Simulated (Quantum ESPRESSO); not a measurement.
# BP under uniaxial strain along [110], part 2 of 3

How do the gap, the valleys and the masses of BP change under stress along [110]? The cell was relaxed beforehand at this level; its volume lies 0.6 % over that of the starting entry.

Quantum ESPRESSO 7.5; DFT PBE, scalar-relativistic, plane waves, GBRV ultrasoft pseudopotentials.

So far, gap (eV): step 4 (band edges, strain +0 %) 1.26; step 6 (strain -0.005) 1.20; step 8 (strain 0.005) 1.21.

**9. Cell, strain -1 %**

The cell differs from the one that the last finished run ended in (a 3.217 → 3.211 Å, b 3.217 → 3.211 Å, c 3.231 → 3.183 Å, α 59.9 → 60.3°, β 59.9 → 60.3°).

Contents of relax.in:

```
 &control
    calculation='relax',
    prefix='x',
    outdir='./tmp',
    pseudo_dir='./pseudo',
    tprnfor=.true.,
    tstress=.true.,
    forc_conv_thr=1.5d-04,
    etot_conv_thr=1.0d-06,
    nstep=40,
 /
 &system
    ibrav=0,
    nat=2,
    ntyp=2,
    ecutwfc=40.0,
    ecutrho=240.0,
    occupations='smearing',
    smearing='gaussian',
    degauss=0.001,
 /
 &electrons
    conv_thr=1.0d-10,
    mixing_beta=0.7,
    electron_maxstep=100,
 /
 &ions
 /
ATOMIC_SPECIES
 B      10.8100  B.upf
 P      30.9738  P.upf
CELL_PARAMETERS angstrom
    -0.011558951    2.262144007    2.278146398
     2.262144007   -0.011558951    2.278146398
     2.250585056    2.250585056    0.000000000
ATOMIC_POSITIONS crystal
 B      0.000000000   0.000000000   0.000000000
 P      0.750000000   0.750000000   0.750000000
K_POINTS automatic
 8 8 8 0 0 0
```

Run with:

```bash
OMP_NUM_THREADS=1 mpirun -n 4 pw.x -nk 4 -in relax.in > relax.out
```

The program printed:

```text
[banner, memory and clock lines left out]
Program PWSCF v.7.5

     Message from routine setup:
     using ibrav=0 with symmetry is DISCOURAGED, use correct ibrav instead

     G-vector sticks info

     bravais-lattice index     =            0
     lattice parameter (alat)  =       6.0670  a.u.
     unit-cell volume          =     157.3394 (a.u.)^3
     number of atoms/cell      =            2
     number of atomic types    =            2
[...]
bfgs converged in   3 scf cycles and   2 bfgs steps
     (criteria: energy <  1.0E-06 Ry, force <  1.5E-04 Ry/Bohr)

     End of BFGS Geometry Optimization

     Final energy             =     -21.9731349967 Ry

     File ./tmp/x.bfgs deleted, as requested
Begin final coordinates

ATOMIC_POSITIONS (crystal)
B                0.0004267985        0.0004267985       -0.0004267985
P                0.7495732015        0.7495732015        0.7504267985
End final coordinates

     XML data file, charge density, pseudopotentials, collected wavefunctions
[key lines of the parts left out:]
!    total energy              =     -21.97313500 Ry
the Fermi energy is    10.2087 ev
convergence has been achieved in   4 iterations
```

Wall time 4.7 s (4 MPI ranks of Arm Neoverse V2, shared host); peak memory 0.16 GiB.

No atom moved by 0.005 Å in the relaxation.

With a free strain of +0.02 % and +0.21 %, built into this cell, the stress on the free axes is gone.

**10. Band edges, strain -1 %**

Contents of bands.in:

```
 &control
  verbosity = 'high'
    calculation='bands',
    prefix='x',
    outdir='./tmp',
    pseudo_dir='./pseudo',
 /
 &system
  nbnd = 12
    ibrav=0,
    nat=2,
    ntyp=2,
    ecutwfc=40.0,
    ecutrho=240.0,
    occupations='smearing',
    smearing='gaussian',
    degauss=0.001,
 /
 &electrons
  diago_full_acc = .true.
  diago_thr_init = 1.0d-9
    conv_thr=1.0d-10,
    mixing_beta=0.7,
    electron_maxstep=100,
 /
 ATOMIC_SPECIES
 B      10.8100  B.upf
 P      30.9738  P.upf
CELL_PARAMETERS angstrom
    -0.011558951    2.262144007    2.278146398
     2.262144007   -0.011558951    2.278146398
     2.250585056    2.250585056    0.000000000
ATOMIC_POSITIONS crystal
 B      0.000426798   0.000426798  -0.000426798
 P      0.749573202   0.749573202   0.750426798
K_POINTS crystal
 159
   0.000425623  0.415309917  0.415735540 1
   0.000352036  0.429711173  0.430063210 1
   0.014826879  0.415236331  0.430063210 1
   0.014928753  0.429813048  0.415735540 1
   0.010556815  0.425441110  0.435997925 1
  -0.009809637  0.425545177  0.415735540 1
   0.010628851  0.435748405  0.425866732 1
  -0.009881673  0.415237881  0.425866732 1
      [... 151 more points cut here ...]
```

Run with:

```bash
OMP_NUM_THREADS=1 mpirun -n 4 pw.x -nk 4 -in bands.in > bands.out
```

The program printed:

```text
[banner, memory and clock lines left out]
Program PWSCF v.7.5

     Atomic positions and unit cell read from directory:
     ./tmp/x.save/

     Message from routine setup:
     using ibrav=0 with symmetry is DISCOURAGED, use correct ibrav instead

     G-vector sticks info

     bravais-lattice index     =            0
     lattice parameter (alat)  =       6.0670  a.u.
     unit-cell volume          =     157.3394 (a.u.)^3
     number of atoms/cell      =            2
     number of atomic types    =            2
     number of electrons       =         8.00
[...]
24.1962  25.2920  27.5752  27.6765

          k = 0.5894 0.0241 0.0000 (   673 PWs)   bands (ev):

    -2.3119   1.8455   5.2426   5.2626  10.4853  11.4433  20.4122  20.5149
    24.0553  25.1213  27.4554  28.0146

          k = 0.5894 0.0036 0.0204 (   676 PWs)   bands (ev):

    -2.3141   1.8487   5.2432   5.2590  10.4853  11.4455  20.3695  20.5886
    24.0435  25.1092  27.3939  28.0041

     [... levels at further points cut ...]
          k = 0.0089-0.0089-0.0089 (   653 PWs)   bands (ev):

    -6.2243   9.1788   9.2074   9.3064  12.5692  12.6873  12.7356  16.6752
    20.7962  21.1710  21.3566  24.7870

     XML data file, pseudopotentials, collected wavefunctions
```

Run time: 7.1 s. Hardware: 4 MPI ranks; peak memory 0.16 GiB; 28 s of CPU time.

Principal masses from central differences at 0.008 and 0.03 1/Å; none where several bands meet, where no mass tensor could be fitted or where the gap at the point is too small for a parabola; 0.04 and 0.08 1/Å away from Γ, extrapolated to zero step, since the plane-wave count jumps with k. Band extrema:

```
      band  point       k1      k2      k3  valleys in the zone  degeneracy  E - E_VBM (eV)  direct gap there (eV)  m1 (m_e)  m2 (m_e)  m3 (m_e)  DOS mass of one valley (m_e)  conductivity mass (m_e)  non-parabolicity (1/eV)
conduction    Γ-X  4.00e-4  0.4153  0.4157                    4           1           1.147                  5.187     0.226     0.228      1.27                         0.403                    0.312                        -
conduction    Γ-X   0.4183  0.4183       0                    2           1           1.225                  5.128     0.195     0.273      1.41                         0.422                    0.316                        -
   valence      Γ        0       0       0                    1           1               0                  3.247     0.155     0.261       2.5                         0.466                    0.281                        -
```

The gap is 1.147 eV, -109 meV against the first member of the series.

**11. Cell, strain +1 %**

The cell differs from the one that the last finished run ended in (a 3.211 → 3.219 Å, b 3.211 → 3.219 Å, c 3.183 → 3.247 Å, α 60.3 → 59.7°, β 60.3 → 59.7°, γ 60.1 → 59.9°).

Changes to relax.in since step 9:

```diff
@@ -32,5 +32,5 @@
 CELL_PARAMETERS angstrom
-    -0.011558951    2.262144007    2.278146398
-     2.262144007   -0.011558951    2.278146398
-     2.250585056    2.250585056    0.000000000
+     0.011558951    2.284492469    2.268490078
+     2.284492469    0.011558951    2.268490078
+     2.296051420    2.296051420    0.000000000
 ATOMIC_POSITIONS crystal
```

Run with:

```bash
OMP_NUM_THREADS=1 mpirun -n 4 pw.x -nk 4 -in relax.in > relax.out
```

The program printed:

```text
[banner, memory and clock lines left out]
Program PWSCF v.7.5

     Message from routine setup:
     using ibrav=0 with symmetry is DISCOURAGED, use correct ibrav instead

     G-vector sticks info

     bravais-lattice index     =            0
     lattice parameter (alat)  =       6.0839  a.u.
     unit-cell volume          =     159.7835 (a.u.)^3
     number of atoms/cell      =            2
     number of atomic types    =            2
[...]
bfgs converged in   3 scf cycles and   2 bfgs steps
     (criteria: energy <  1.0E-06 Ry, force <  1.5E-04 Ry/Bohr)

     End of BFGS Geometry Optimization

     Final energy             =     -21.9731471002 Ry

     File ./tmp/x.bfgs deleted, as requested
Begin final coordinates

ATOMIC_POSITIONS (crystal)
B               -0.0004018041       -0.0004018041        0.0004018041
P                0.7504018041        0.7504018041        0.7495981959
End final coordinates

     XML data file, charge density, pseudopotentials, collected wavefunctions
[key lines of the parts left out:]
!    total energy              =     -21.97314710 Ry
the Fermi energy is     9.9747 ev
convergence has been achieved in   4 iterations
```

Elapsed: 4.7 s, on 4 MPI ranks; peak memory 0.16 GiB; 18 s of CPU time.

With a free strain of -0.02 % and -0.21 %, built into this cell, the stress on the free axes is gone.

**12. Band edges, strain +1 %**

Contents of bands.in:

```
 &control
  verbosity = 'high'
    calculation='bands',
    prefix='x',
    outdir='./tmp',
    pseudo_dir='./pseudo',
 /
 &system
  nbnd = 12
    ibrav=0,
    nat=2,
    ntyp=2,
    ecutwfc=40.0,
    ecutrho=240.0,
    occupations='smearing',
    smearing='gaussian',
    degauss=0.001,
 /
 &electrons
  diago_full_acc = .true.
  diago_thr_init = 1.0d-9
    conv_thr=1.0d-10,
    mixing_beta=0.7,
    electron_maxstep=100,
 /
 ATOMIC_SPECIES
 B      10.8100  B.upf
 P      30.9738  P.upf
CELL_PARAMETERS angstrom
     0.011558951    2.284492469    2.268490078
     2.284492469    0.011558951    2.268490078
     2.296051420    2.296051420    0.000000000
ATOMIC_POSITIONS crystal
 B     -0.000401804  -0.000401804   0.000401804
 P      0.750401804   0.750401804   0.749598196
K_POINTS crystal
 159
  -0.000434630  0.414438963  0.414004333 1
  -0.000361043  0.428982494  0.428621451 1
   0.014108901  0.414512550  0.428621451 1
   0.014007027  0.428880619  0.414004333 1
   0.009901233  0.424774826  0.434676059 1
  -0.010666425  0.424670759  0.414004333 1
   0.009829197  0.434934585  0.424340196 1
  -0.010594389  0.414510999  0.424340196 1
      [... 151 more points cut here ...]
```

Run with:

```bash
OMP_NUM_THREADS=1 mpirun -n 4 pw.x -nk 4 -in bands.in > bands.out
```

The program printed:

```text
[banner, memory and clock lines left out]
Program PWSCF v.7.5

     Atomic positions and unit cell read from directory:
     ./tmp/x.save/

     Message from routine setup:
     using ibrav=0 with symmetry is DISCOURAGED, use correct ibrav instead

     G-vector sticks info

     bravais-lattice index     =            0
     lattice parameter (alat)  =       6.0839  a.u.
     unit-cell volume          =     159.7835 (a.u.)^3
     number of atoms/cell      =            2
     number of atomic types    =            2
     number of electrons       =         8.00
[...]
23.7428  25.0149  27.0625  27.3570

          k = 0.5841 0.0169-0.0000 (   680 PWs)   bands (ev):

    -2.4923   1.6633   5.1380   5.1523  10.3585  11.3162  20.0527  20.2413
    23.5721  24.8228  26.8418  27.6858

          k = 0.5841-0.0036 0.0205 (   683 PWs)   bands (ev):

    -2.4901   1.6602   5.1373   5.1559  10.3584  11.3141  20.0626  20.2002
    23.5894  24.8297  26.9230  27.5884

     [... levels at further points cut ...]
          k = 0.0089-0.0089-0.0089 (   684 PWs)   bands (ev):

    -6.2956   8.9689   9.0303   9.0694  12.3632  12.4022  12.5315  16.2342
    20.4851  20.9246  21.1005  24.5712

     XML data file, pseudopotentials, collected wavefunctions
```

Run time: 7.3 s. Hardware: 4 MPI ranks; peak memory 0.16 GiB; 29 s of CPU time.

Principal masses from central differences at 0.008 and 0.03 1/Å; none where several bands meet, where no mass tensor could be fitted or where the gap at the point is too small for a parabola; 0.04 and 0.08 1/Å away from Γ, extrapolated to zero step, since the plane-wave count jumps with k; none for the valence maximum, since another band lies close below it and the curvature changes within a few kT or between the two step lengths. Band extrema:

```
      band  point        k1      k2     k3  valleys in the zone  degeneracy  E - E_VBM (eV)  direct gap there (eV)  m1 (m_e)  m2 (m_e)  m3 (m_e)  DOS mass of one valley (m_e)  conductivity mass (m_e)  non-parabolicity (1/eV)
conduction    Γ-X  -4.00e-4  0.4144  0.414                    4           1           1.253                  5.164     0.226     0.228      1.28                         0.404                    0.313                        -
conduction    Γ-X    0.4162  0.4162      0                    2           1           1.154                  5.069     0.199     0.269      1.31                         0.413                    0.315                        -
   valence      Γ         0       0      0                    1           1               0                  3.277         -         -         -                             -                        -                        -
```

The gap is 1.154 eV, -102 meV against the first member of the series.

**13. Cell, strain -1.5 %**

The cell differs from the one that the last finished run ended in (a 3.219 → 3.208 Å, b 3.219 → 3.208 Å, c 3.247 → 3.167 Å, α 59.7 → 60.4°, β 59.7 → 60.4°, γ 59.9 → 60.2°).

Changes to relax.in since step 11:

```diff
@@ -32,5 +32,5 @@
 CELL_PARAMETERS angstrom
-     0.011558951    2.284492469    2.268490078
-     2.284492469    0.011558951    2.268490078
-     2.296051420    2.296051420    0.000000000
+    -0.017338427    2.256556892    2.280560478
+     2.256556892   -0.017338427    2.280560478
+     2.239218464    2.239218464    0.000000000
 ATOMIC_POSITIONS crystal
```

Run with:

```bash
OMP_NUM_THREADS=1 mpirun -n 4 pw.x -nk 4 -in relax.in > relax.out
```

The program printed:

```text
[banner, memory and clock lines left out]
Program PWSCF v.7.5

     Message from routine setup:
     using ibrav=0 with symmetry is DISCOURAGED, use correct ibrav instead

     G-vector sticks info

     bravais-lattice index     =            0
     lattice parameter (alat)  =       6.0628  a.u.
     unit-cell volume          =     156.7239 (a.u.)^3
     number of atoms/cell      =            2
     number of atomic types    =            2
[...]
bfgs converged in   4 scf cycles and   3 bfgs steps
     (criteria: energy <  1.0E-06 Ry, force <  1.5E-04 Ry/Bohr)

     End of BFGS Geometry Optimization

     Final energy             =     -21.9728710622 Ry

     File ./tmp/x.bfgs deleted, as requested
Begin final coordinates

ATOMIC_POSITIONS (crystal)
B                0.0006490371        0.0006490371       -0.0006490371
P                0.7493509629        0.7493509629        0.7506490371
End final coordinates

     XML data file, charge density, pseudopotentials, collected wavefunctions
[key lines of the parts left out:]
!    total energy              =     -21.97287106 Ry
the Fermi energy is    10.2844 ev
convergence has been achieved in   1 iterations
```

It took 5.3 s on 4 MPI ranks; peak memory 0.16 GiB.

With a free strain of +0.03 % and +0.32 %, built into this cell, the stress on the free axes is gone.

**14. Band edges, strain -1.5 %**

Contents of bands.in:

```
 &control
  verbosity = 'high'
    calculation='bands',
    prefix='x',
    outdir='./tmp',
    pseudo_dir='./pseudo',
 /
 &system
  nbnd = 12
    ibrav=0,
    nat=2,
    ntyp=2,
    ecutwfc=40.0,
    ecutrho=240.0,
    occupations='smearing',
    smearing='gaussian',
    degauss=0.001,
 /
 &electrons
  diago_full_acc = .true.
  diago_thr_init = 1.0d-9
    conv_thr=1.0d-10,
    mixing_beta=0.7,
    electron_maxstep=100,
 /
 ATOMIC_SPECIES
 B      10.8100  B.upf
 P      30.9738  P.upf
CELL_PARAMETERS angstrom
    -0.017338427    2.256556892    2.280560478
     2.256556892   -0.017338427    2.280560478
     2.239218464    2.239218464    0.000000000
ATOMIC_POSITIONS crystal
 B      0.000649037   0.000649037  -0.000649037
 P      0.749350963   0.749350963   0.750649037
K_POINTS crystal
 159
   0.000635187  0.415545087  0.416180274 1
   0.000524807  0.429910774  0.430435581 1
   0.015000875  0.415434707  0.430435581 1
   0.015153686  0.430063586  0.416180274 1
   0.010715212  0.425625111  0.436340323 1
  -0.009600938  0.425781212  0.416180274 1
   0.010823266  0.435969291  0.426260299 1
  -0.009708992  0.415437033  0.426260299 1
      [... 151 more points cut here ...]
```

Run with:

```bash
OMP_NUM_THREADS=1 mpirun -n 4 pw.x -nk 4 -in bands.in > bands.out
```

The program printed:

```text
[banner, memory and clock lines left out]
Program PWSCF v.7.5

     Atomic positions and unit cell read from directory:
     ./tmp/x.save/

     Message from routine setup:
     using ibrav=0 with symmetry is DISCOURAGED, use correct ibrav instead

     G-vector sticks info

     bravais-lattice index     =            0
     lattice parameter (alat)  =       6.0628  a.u.
     unit-cell volume          =     156.7239 (a.u.)^3
     number of atoms/cell      =            2
     number of atomic types    =            2
     number of electrons       =         8.00
[...]
24.3030  25.3807  27.6293  27.7428

          k = 0.5909 0.0259 0.0000 (   670 PWs)   bands (ev):

    -2.2647   1.8923   5.2672   5.2947  10.5184  11.4761  20.4512  20.6249
    24.1648  25.2191  27.5559  28.1017

          k = 0.5909 0.0054 0.0204 (   675 PWs)   bands (ev):

    -2.2680   1.8972   5.2672   5.2903  10.5184  11.4793  20.4082  20.7140
    24.1499  25.1987  27.4816  28.0652

     [... levels at further points cut ...]
          k = 0.0088-0.0088-0.0088 (   653 PWs)   bands (ev):

    -6.2061   9.2080   9.2476   9.3971  12.5800  12.7547  12.8328  16.7934
    20.8781  21.1876  21.4695  24.7784

     XML data file, pseudopotentials, collected wavefunctions
```

Run time: 7.2 s. Hardware: 4 MPI ranks; peak memory 0.16 GiB.

Principal masses from central differences at 0.008 and 0.03 1/Å; none where several bands meet, where no mass tensor could be fitted or where the gap at the point is too small for a parabola; 0.04 and 0.08 1/Å away from Γ, extrapolated to zero step, since the plane-wave count jumps with k. Band extrema:

| band | point | k1 | k2 | k3 | valleys in the zone | degeneracy | E - E_VBM (eV) | direct gap there (eV) | m1 (m_e) | m2 (m_e) | m3 (m_e) | DOS mass of one valley (m_e) | conductivity mass (m_e) | non-parabolicity (1/eV) |
| --- | --- | --- | --- | --- | --- | --- | --- | --- | --- | --- | --- | --- | --- | --- |
| conduction | Γ-X | 6.00e-4 | 0.4155 | 0.4162 | 4 | 1 | 1.089 | 5.189 | 0.225 | 0.228 | 1.27 | 0.403 | 0.312 | - |
| conduction | Γ-X | 0.4242 | 0.4242 | 0 | 2 | 1 | 1.197 | 5.102 | 0.181 | 0.312 | 1.61 | 0.449 | 0.32 | - |
| valence | Γ | 0 | 0 | 0 | 1 | 1 | 0 | 3.166 | 0.155 | 0.263 | 2.52 | 0.468 | 0.281 | - |

The gap is 1.089 eV, -166 meV against the first member of the series.

**15. Cell, strain +1.5 %**

The cell differs from the one that the last finished run ended in (a 3.208 → 3.222 Å, b 3.208 → 3.222 Å, c 3.167 → 3.263 Å, α 60.4 → 59.6°, β 60.4 → 59.6°, γ 60.2 → 59.8°).

Changes to relax.in since step 13:

```diff
@@ -32,5 +32,5 @@
 CELL_PARAMETERS angstrom
-    -0.017338427    2.256556892    2.280560478
-     2.256556892   -0.017338427    2.280560478
-     2.239218464    2.239218464    0.000000000
+     0.017338427    2.290079584    2.266075998
+     2.290079584    0.017338427    2.266075998
+     2.307418012    2.307418012    0.000000000
 ATOMIC_POSITIONS crystal
```

Run with:

```bash
OMP_NUM_THREADS=1 mpirun -n 4 pw.x -nk 4 -in relax.in > relax.out
```

The program printed:

```text
[banner, memory and clock lines left out]
Program PWSCF v.7.5

     Message from routine setup:
     using ibrav=0 with symmetry is DISCOURAGED, use correct ibrav instead

     G-vector sticks info

     bravais-lattice index     =            0
     lattice parameter (alat)  =       6.0883  a.u.
     unit-cell volume          =     160.3900 (a.u.)^3
     number of atoms/cell      =            2
     number of atomic types    =            2
[...]
bfgs converged in   4 scf cycles and   3 bfgs steps
     (criteria: energy <  1.0E-06 Ry, force <  1.5E-04 Ry/Bohr)

     End of BFGS Geometry Optimization

     Final energy             =     -21.9729022883 Ry

     File ./tmp/x.bfgs deleted, as requested
Begin final coordinates

ATOMIC_POSITIONS (crystal)
B               -0.0005965838       -0.0005965838        0.0005965838
P                0.7505965838        0.7505965838        0.7494034162
End final coordinates

     XML data file, charge density, pseudopotentials, collected wavefunctions
[key lines of the parts left out:]
!    total energy              =     -21.97290229 Ry
the Fermi energy is     9.9341 ev
convergence has been achieved in   1 iterations
```

Wall time 5.4 s (4 MPI ranks); peak memory 0.16 GiB.

With a free strain of -0.03 % and -0.32 %, built into this cell, the stress on the free axes is gone.

(Continued in part 3 of 3.)

[Launcher and loader lines and one remark on files are left out of these logs.]

[Logs are printed without paths, hosts, clocks, repeated set-up lines and the standing remarks that a program may print on its own settings, such as how far it seeks lower states.]

[Hosts, paths, dates, database ids (printed as entryN), source tags and the programs' standing remarks are cut or masked in the printed files.]
